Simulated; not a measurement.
# Direct or indirect: SiF4 sheet (P4/mmm)

```xyz
5
Lattice="3.6059 0.0000 0.0000 3.6059 3.6059 0.0000 0.0000 0.0000 18.1900" Properties=species:S:1:pos:R:3 pbc="T T T"
Si    0.0000    0.0000    9.0950
F     3.6059    1.8030    9.0950
F     1.8030    0.0000    9.0950
F     0.0000    0.0000   10.6897
F     0.0000    0.0000    7.5003
```

Method: PBE, independent particles, without spin-orbit coupling, line width 0.1 eV (Gaussian). The band structure gives a fundamental gap of 6.79 eV. The spectrum of vertical transitions near the edge:

```json
{"E (eV)": "6.30", "absorbance (%), E ∥ xy": "0.00"}
{"E (eV)": "6.42", "absorbance (%), E ∥ xy": "0.00"}
{"E (eV)": "6.54", "absorbance (%), E ∥ xy": "0.00"}
{"E (eV)": "6.66", "absorbance (%), E ∥ xy": "0.00"}
{"E (eV)": "6.78", "absorbance (%), E ∥ xy": "0.00"}
{"E (eV)": "6.90", "absorbance (%), E ∥ xy": "0.00"}
{"E (eV)": "7.02", "absorbance (%), E ∥ xy": "0.11"}
{"E (eV)": "7.14", "absorbance (%), E ∥ xy": "0.66"}
{"E (eV)": "7.26", "absorbance (%), E ∥ xy": "0.98"}
{"E (eV)": "7.38", "absorbance (%), E ∥ xy": "0.98"}
{"E (eV)": "7.50", "absorbance (%), E ∥ xy": "0.95"}
{"E (eV)": "7.62", "absorbance (%), E ∥ xy": "0.93"}
{"E (eV)": "7.74", "absorbance (%), E ∥ xy": "0.91"}
{"E (eV)": "7.86", "absorbance (%), E ∥ xy": "0.88"}
{"E (eV)": "7.98", "absorbance (%), E ∥ xy": "0.87"}
{"E (eV)": "8.10", "absorbance (%), E ∥ xy": "0.85"}
{"E (eV)": "8.22", "absorbance (%), E ∥ xy": "0.83"}
{"E (eV)": "8.34", "absorbance (%), E ∥ xy": "0.81"}
```

(1) Is the gap direct or indirect, and about where do vertical transitions set in?

Results:

(1) Indirect, by the band path, whose least direct gap is 7.11 eV. The curves fit this: they stay near zero above 6.79 eV and rise only from about 7.1 eV, though a forbidden direct transition would look alike. Lines are broadened by 0.1 eV, which spreads the edge, and phonons, which would give weak absorption from the fundamental gap up, are left out.

Note: cells built here by substitution need not match a known phase.

Run times and hardware (PBE, SiF4, 5 atoms, k-mesh 10×10×1, cutoff 420 eV), all on 4 threads of Intel Xeon 6975P-C (Granite Rapids), shared host:

| run | dense mesh | wall time |
| --- | --- | --- |
| cell relaxation | – | 13 s |
| SCF and bands | – | 2 s |
| SCF and optical response | 14×14×1 | 7.4 s |

[Logs are printed without paths, hosts, clocks, repeated set-up lines and the standing remarks that a program may print on its own settings, such as how far it seeks lower states.]
